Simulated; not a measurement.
# WO2 (model structure): what the settings do to the optical spectrum

Aim: to see which settings the spectrum of WO2 (model structure) depends on, and what each costs. The structure is a model built here, which may or may not match a known phase.

Calculated with an electronic-structure code; DFT, PBE, plane-wave PAW, default files, scalar-relativistic, independent-particle optical response without local fields.

In doubt: masses and optical values from hybrid runs of this build are listed as unsure, which bears on optical spectra.

## Step 1: The starting structure

The cell holds 3 atoms: 1 W and 2 O. Its edges and angles: a = 2.562 Å, b = 2.562 Å, c = 28.879 Å, α = 90.0°, β = 90.0°, γ = 60.0°. All S replaced by O in a single layer of WS2. Vacuum lies along c. The height across the vacuum is the one that the program set for its solve, not the one typed.

## Step 2: Relaxation

The structure was built or cut out here, so it is relaxed before any spectrum is computed.

This step: DFT, PBE, plane-wave PAW, default files, scalar-relativistic, relaxation.

Contents of input.yaml:

```yaml
crystal:
  lattice:
    - [2.56205484, 0.0, 0.0]
    - [1.28102742, 2.21880458, 0.0]
    - [0.0, 0.0, 19.130357]
  atoms:
    - { symbol: W, position: [0.33333333, 0.33333333, 0.49920279] }
    - { symbol: O, position: [0.0, 0.0, 0.56637692] }
    - { symbol: O, position: [0.0, 0.0, 0.43362308] }
  periodic: [true, true, false]
kpoints:
  mp_grid: { grid: [12, 12, 1] }
scf:
  occupations: { method: fermi_dirac, width: 0.05 }
hamiltonian:
  xc: pbe
  pseudopotentials: { kind: paw }
output:
  forces: true
  stress: true
relax:
  f_tol: 0.02
  max_steps: 50
  cell: {}
```

Run with:

```console
dft run input.yaml --threads 4 --pin off --max-ram 8192MiB --backend cpu --events-out ev --progress --plain --runs-dir out
```

Numbers of over 12 decimals in the logs are rounded to 6 here.

Output:

```text
[...]
F+E_penalty+E_count = -11520.52034360 eV   max|allowed force component| = 3.853e-3 eV/Å   (the final SCF, on the basis selected at the relaxed cell)
  cell:  # Å, volume = 200.8804 Å³
    - [2.834069, 0, 0]
    - [1.417035, 2.454376, 0]
    - [0, 0, 28.879257]
  atoms:
    - { symbol: W, position: [0.333333, 0.333333, 0.331037] }
    - { symbol: O, position: [1.2335811476632922e-17, 1.2335811476632917e-17, 0.373828] }
    - { symbol: O, position: [1.2335811476632922e-17, 1.2335811476632917e-17, 0.288245] }
[key lines of the parts left out:]
SCF converged after 9 iterations
Free energy (F): -11520.520344 eV
Fermi energy:    -5.650865 eV
P = ½ c Tr σ = 0.0334 N/m
```

The job ended after 12 s (4 threads of Intel Xeon Platinum 8375C at 2.90GHz (Ice Lake), shared host; peak memory 0.52 GiB).

With the open boundary the program solves in a cell lengthened to 28.9 Å along the normal; volumes below are of that cell.

The steps of the relaxation:

```
step  energy less that of the first step (eV)  largest force component (eV/Å)  volume (Å³)
   1                                   0.0000                          2.5777       164.17
   2                                  -1.3692                          0.6047       180.68
   3                                  -1.7374                          0.2018       194.12
   4                                  -1.7555                          0.0575       197.83
   5                                  -1.7555                          0.0111       198.31
  6*                                  -1.8556                          0.0277       198.31
   7                                  -1.8601                          0.0025       200.55
   8                                  -1.8599                          0.0033       200.88
  9*                                  -1.8621                          0.0039       200.88
```

Relaxation steps marked * repeat the geometry before them on a plane-wave basis chosen anew for their cell, so energy and pressure can jump there.

Forces are held to the 6 operations that the run works with; a distortion that breaks them can't arise in this run.

```
cell as run  before  after   change
      a (Å)   2.562  2.834  +10.6 %
      b (Å)   2.562  2.834  +10.6 %
```

The atoms that moved most (Å, along periodic axes as changes of fractional coordinates times the final cell, across vacuum about the mean position):

```
atom     dx     dy      dz  length
  O2  0.000  0.000  -0.039   0.039
  O3  0.000  0.000   0.029   0.029
  W1  0.000  0.000   0.010   0.010
```

The relaxed structure:

```
W O
1.0
     2.83407    0.00000    0.00000
     1.41703    2.45438    0.00000
     0.00000    0.00000   28.87926
W O
1 2
Direct
  0.33333 0.33333 0.33104
  0.00000 0.00000 0.37383
  0.00000 0.00000 0.28825
```

The relaxation ends with a largest force component of 0.0039 eV/Å.

## Step 3: Spectrum

The spectrum is a sum over vertical transitions between filled and empty bands at the fixed density, so many empty bands are needed.

This step: DFT, PBE, plane-wave PAW, default files, scalar-relativistic, independent-particle optical response without local fields.

Contents of input.yaml:

```yaml
crystal:
  lattice:
    - [2.8340694907, 0.0, 0.0]
    - [1.4170347453, 2.454376175, 0.0]
    - [0.0, 0.0, 28.8792567046]
  atoms:
    - { symbol: W, position: [0.3333333333, 0.3333333333, 0.3310367485] }
    - { symbol: O, position: [0.0, 0.0, 0.373828102] }
    - { symbol: O, position: [0.0, 0.0, 0.2882453559] }
  periodic: [true, true, false]
kpoints:
  mp_grid: { grid: [11, 11, 1] }
scf:
  occupations: { method: fixed }
hamiltonian:
  xc: pbe
  pseudopotentials: { kind: paw }
output:
  optics:
    e_range: [0, 10]
    de: 0.05
    sigma: 0.1
    nscf_kmesh: { grid: [21, 21, 1] }
    bands: { spectra_wanted_up_to: 10 }
```

Output:

```text
[...]
Crystal: 3 atoms, lattice volume = 200.880 Å³
Basis set: ecut = 420 eV, 3925 PW (Γ)
Bands: 17, of which v1, the nominal top of the filled ones, is band 13 counted from 1 (12 counted from 0)
[...]
k-points: 16 of 121 (time reversal used)
[...]
SCF 1 converged in 10 iterations: F = -11520.520213 eV  dr2 = 6.16e-13
[...]
SCF converged after 10 iterations
Free energy (F): -11520.520213 eV
[...]
Fermi energy:    -6.319960 eV
[...]
(head of the table of spectra)
# eps_inf(xx yy zz) = 2.872457 2.872457 1.691672
# eps_inf_bands = all
# eps_inf_summed_bands(xx yy zz) = 2.809375 2.809375 1.597541
# eps_inf_completed(xx yy zz) = 2.872457 2.872457 1.691672
# k_sum = mesh_cells
# eps2_relative_error = 0.0008
# eps_inf_relative_error = 0.0045
# f_sum_n_eff(xx yy zz) = 14.072787 14.072787 12.346989 of n_electrons = 26.000000
# f_sum_n_eff_momentum_only(xx yy zz) = 12.325256 12.325256 10.721751
# n_bands = 29
# n_bands_set_by = photon_energy
# valid_up_to_ev = 12.521071
# evaluated_top_ev = 91.400000
# all_electron_strengths = true
# band_completion = completed
# lanczos_steps = 11
# wanted_up_to_ev = 10.000000
# change_inside_cells = 0.0019 (estimated)
```

Run time: 18 s. Hardware: 4 threads; peak memory 0.97 GiB.

This step gave:

| Property | Result |
| --- | --- |
| static polarisability along x | 4.303 Å |
| onset (0.5 % absorbance, or the direct gap if higher) | 1.902 eV |
| strongest absorbance peak | 8.915 eV |
| peak absorbance | 25.15 % |
| least direct gap on the mesh | 1.902 eV |
| bands summed | 29 |
| spectra valid up to | 12.52 eV |
| program's estimate of the k-sum error in Im epsilon | 0.08 % |
| electrons in the f-sum | 14.07 |

The absorbance of the free sheet, E ∥ x or y has structure finer than the step of the table below, so its rows give means over 0.25 eV, whole bins alone (the curve runs from 0 to 10 eV). Peaks (eV: height): 4.700: 22.2, 5.150: 10.9, 5.950: 11.6, 7.700: 19.9, 8.900: 25.1.

Table of absorbance of the free sheet, E ∥ x or y by photon energy; means over each step:

```
photon energy (eV)  absorbance of the free sheet, E ∥ x or y (%)
              1.50                                        4.9e-5
              1.75                                         0.392
              2.00                                          3.96
              2.25                                          4.39
              2.50                                          4.07
              2.75                                          3.99
              3.00                                          6.95
              3.25                                          8.79
              3.50                                          9.10
              3.75                                          9.76
              4.00                                          11.0
              4.25                                          13.1
              4.50                                          17.1
              4.75                                          18.0
              5.00                                          7.91
              5.25                                          8.85
              5.50                                          5.64
              5.75                                          5.91
              6.00                                          10.4
              6.25                                          5.48
              6.50                                          4.19
              6.75                                          4.21
              7.00                                          6.04
              7.25                                          13.4
              7.50                                          16.3
              7.75                                          19.0
              8.00                                          16.5
              8.25                                          16.1
              8.50                                          18.3
              8.75                                          21.1
              9.00                                          22.0
              9.25                                          15.7
              9.50                                          13.4
              9.75                                          11.4
```

## Step 4: PBE on a coarse mesh, 9×9×1

A hybrid is affordable only on a coarse mesh and without interpolation, so the base functional is run as a yardstick in that way too.

input.yaml, the sections that differ from step 3:

```yaml
kpoints:
  mp_grid: { grid: [6, 6, 1] }
scf:
  occupations: { method: fixed }
  n_extra_bands: 16
output:
  optics:
    e_range: [0, 10]
    de: 0.05
    sigma: 0.15
    nscf_kmesh: { grid: [9, 9, 1] }
    kdotp_interpolation: "off"
    bands: scf
# crystal, hamiltonian: as in step 3
```

Output:

```text
[...]
Crystal: 3 atoms, lattice volume = 200.880 Å³
Basis set: ecut = 420 eV, 3925 PW (Γ)
Bands: 29, of which v1, the nominal top of the filled ones, is band 13 counted from 1 (12 counted from 0)
[...]
k-points: 7 of 36 (time reversal used)
[...]
SCF 1 converged in 9 iterations: F = -11520.520180 eV  dr2 = 6.23e-12
[...]
SCF converged after 9 iterations
Free energy (F): -11520.520180 eV
[...]
Fermi energy:    -6.321297 eV
[...]
(head of the table of spectra)
# eps_inf(xx yy zz) = 2.809002 2.809002 1.597588
# eps_inf_bands = summed_by_request
# eps_inf_summed_bands(xx yy zz) = 2.809002 2.809002 1.597588
# k_sum = mesh_points (output.optics.kdotp_interpolation: off)
# eps_inf_relative_error = 0.0390
# f_sum_n_eff(xx yy zz) = 14.049254 14.049254 12.343178 of n_electrons = 26.000000
# f_sum_n_eff_momentum_only(xx yy zz) = 12.305715 12.305715 10.721721
# n_bands = 29
# valid_up_to_ev = 12.371758
# evaluated_top_ev = 91.400000
# all_electron_strengths = true
```

The job ended after 3.4 s (4 threads; peak memory 0.49 GiB; 11 s of CPU time).

This step gave:

```
static polarisability along x : 4.157 Å
least direct gap on the mesh  : 1.903 eV
spectra valid up to           : 12.37 eV
electrons in the f-sum        : 14.05
```

The sum runs over mesh points 0.28 Å⁻¹ apart with no interpolation, so peaks are partly noise of the mesh and static values carry its error.

The absorbance of the free sheet has structure finer than the step of the table below, so its rows give means over 0.25 eV, whole bins alone (the curve runs from 0 to 10 eV). Peaks (eV: height): base run 4.700: 22.2, 5.150: 10.9, 5.950: 11.6, 7.700: 19.9, 8.900: 25.1; PBE on a coarse mesh, 9×9×1 2.450: 9.30, 3.850: 19.9, 4.350: 15.2, 4.700: 23.3, 5.600: 10.8, 8.050: 21.2, 9.000: 23.0.

The runs together. Absorbance of the free sheet against photon energy; means over each step:

```
photon energy (eV)  base run (%)  PBE on a coarse mesh, 9×9×1 (%)
              1.25             0                                0
              1.50        4.9e-5                           0.0168
              1.75         0.392                             1.20
              2.00          3.96                             1.96
              2.25          4.39                             3.89
              2.50          4.07                             7.93
              2.75          3.99                             3.24
              3.00          6.95                             6.30
              3.25          8.79                             5.72
              3.50          9.10                             5.78
              3.75          9.76                             16.7
              4.00          11.0                             10.2
              4.25          13.1                             11.6
              4.50          17.1                             14.0
              4.75          18.0                             20.3
              5.00          7.91                             10.2
              5.25          8.85                             4.05
              5.50          5.64                             7.14
              5.75          5.91                             7.65
              6.00          10.4                             8.35
              6.25          5.48                             7.31
              6.50          4.19                             3.42
              6.75          4.21                             3.07
              7.00          6.04                             8.42
              7.25          13.4                             13.6
              7.50          16.3                             14.7
              7.75          19.0                             16.7
              8.00          16.5                             19.5
              8.25          16.1                             18.5
              8.50          18.3                             16.2
              8.75          21.1                             17.6
              9.00          22.0                             22.1
              9.25          15.7                             21.1
              9.50          13.4                             11.4
              9.75          11.4                             8.87
```

The static polarisability goes from 4.30 to 4.16 Å and the least direct gap stays at 1.90 eV, in 19 % of the base run's time. The lines are 0.15 eV wide here and 0.1 eV there, which moves peaks by itself.

## Step 5: Hybrid HSE06

A hybrid functional mixes in exact exchange, which opens the gap towards quasiparticle values at a higher cost.

This step: DFT, HSE06, plane-wave PAW, default files, scalar-relativistic, independent-particle optical response without local fields.

Changes to input.yaml since step 4:

```diff
@@ -16,3 +16,3 @@
 hamiltonian:
-  xc: pbe
+  xc: hse06
   pseudopotentials: { kind: paw }
@@ -24,3 +24,2 @@
     nscf_kmesh: { grid: [9, 9, 1] }
-    kdotp_interpolation: "off"
     bands: scf
```

Output:

```text
[...]
Crystal: 3 atoms, lattice volume = 200.880 Å³
Basis set: ecut = 420 eV, 3925 PW (Γ)
Bands: 29, of which v1, the nominal top of the filled ones, is band 13 counted from 1 (12 counted from 0)
[...]
k-points: 7 of 36 (time reversal used)
[...]
SCF 4 converged in 5 iterations: F = -11520.760163 eV  dr2 = 1.56e-12
[...]
Free energy (F): -11520.760163 eV
[...]
Fermi energy:    -7.001789 eV
[...]
(head of the table of spectra)
# eps_inf(xx yy zz) = 2.365469 2.365469 1.469952
# eps_inf_bands = summed_by_request
# eps_inf_summed_bands(xx yy zz) = 2.365469 2.365469 1.469952
# k_sum = mesh_points (a hybrid's exchange is known at the k-points alone)
# f_sum_n_eff(xx yy zz) = 15.482337 15.482337 13.371484 of n_electrons = 26.000000
# f_sum_n_eff_momentum_only(xx yy zz) = 10.816828 10.816828 9.386804
# n_bands = 29
# valid_up_to_ev = 9.065766
# loss_band_truncation_warned_of = loss_summed_bands_zz
# evaluated_top_ev = 96.300000
# all_electron_strengths = true
```

Wall time 16 min (4 threads); peak memory 2.2 GiB; 59 min of CPU time.

This step gave:

- static polarisability along x: 3.138 Å
- least direct gap on the mesh: 2.667 eV
- spectra valid up to: 9.066 eV
- electrons in the f-sum: 15.48

The sum runs over mesh points 0.28 Å⁻¹ apart with no interpolation, so peaks are partly noise of the mesh and static values carry its error.

The runs together. The absorbance of the free sheet by photon energy; read off at these points:

```
photon energy (eV)  yardstick (%)  hybrid HSE06 (%)
             1.500        0.00179                 0
             1.750          0.990                 0
             2.000           2.08                 0
             2.250           3.33           0.00132
             2.500           8.70             0.962
             2.750           2.01              2.67
             3.000           6.91              1.22
             3.250           6.56              10.4
             3.500           4.85              6.16
             3.750           17.8              6.38
             3.850           19.9              2.49
             4.000           8.71              3.08
             4.250           12.4              5.01
             4.500           11.9              13.6
             4.650           20.9              26.4
             4.700           23.3              24.7
             4.750           23.0              19.8
             5.000           9.45              3.48
             5.250           3.18              13.7
             5.500           7.76              13.5
             5.750           6.76              24.5
             6.000           8.57              11.0
             6.250           7.65              8.33
             6.500           3.31              1.60
             6.750           2.26              11.8
             7.000           8.45              2.58
             7.250           14.3              4.72
             7.500           14.0              5.55
             7.750           16.8              5.49
             8.000           20.9              6.49
             8.050           21.2              6.58
             8.250           17.7              4.52
             8.350           19.8              3.01
             8.500           15.4              4.30
             8.750           17.6              17.0
             9.000           23.0              14.0
             9.250           22.4                 -
             9.500          10.00                 -
             9.750           8.41                 -
            10.000           11.5                 -
```

Against “PBE on a coarse mesh, 9×9×1”: The static polarisability goes from 4.16 to 3.14 Å and the least direct gap goes from 1.90 to 2.67 eV, at 271 times that run's time.

(Part 1 of 2 ends here.)

[Logs are printed without paths, hosts, clocks, repeated set-up lines and the standing remarks that a program may print on its own settings, such as how far it seeks lower states.]

[Hosts, paths, dates, database ids (printed as entryN), source tags and the programs' standing remarks are cut or masked in the printed files.]
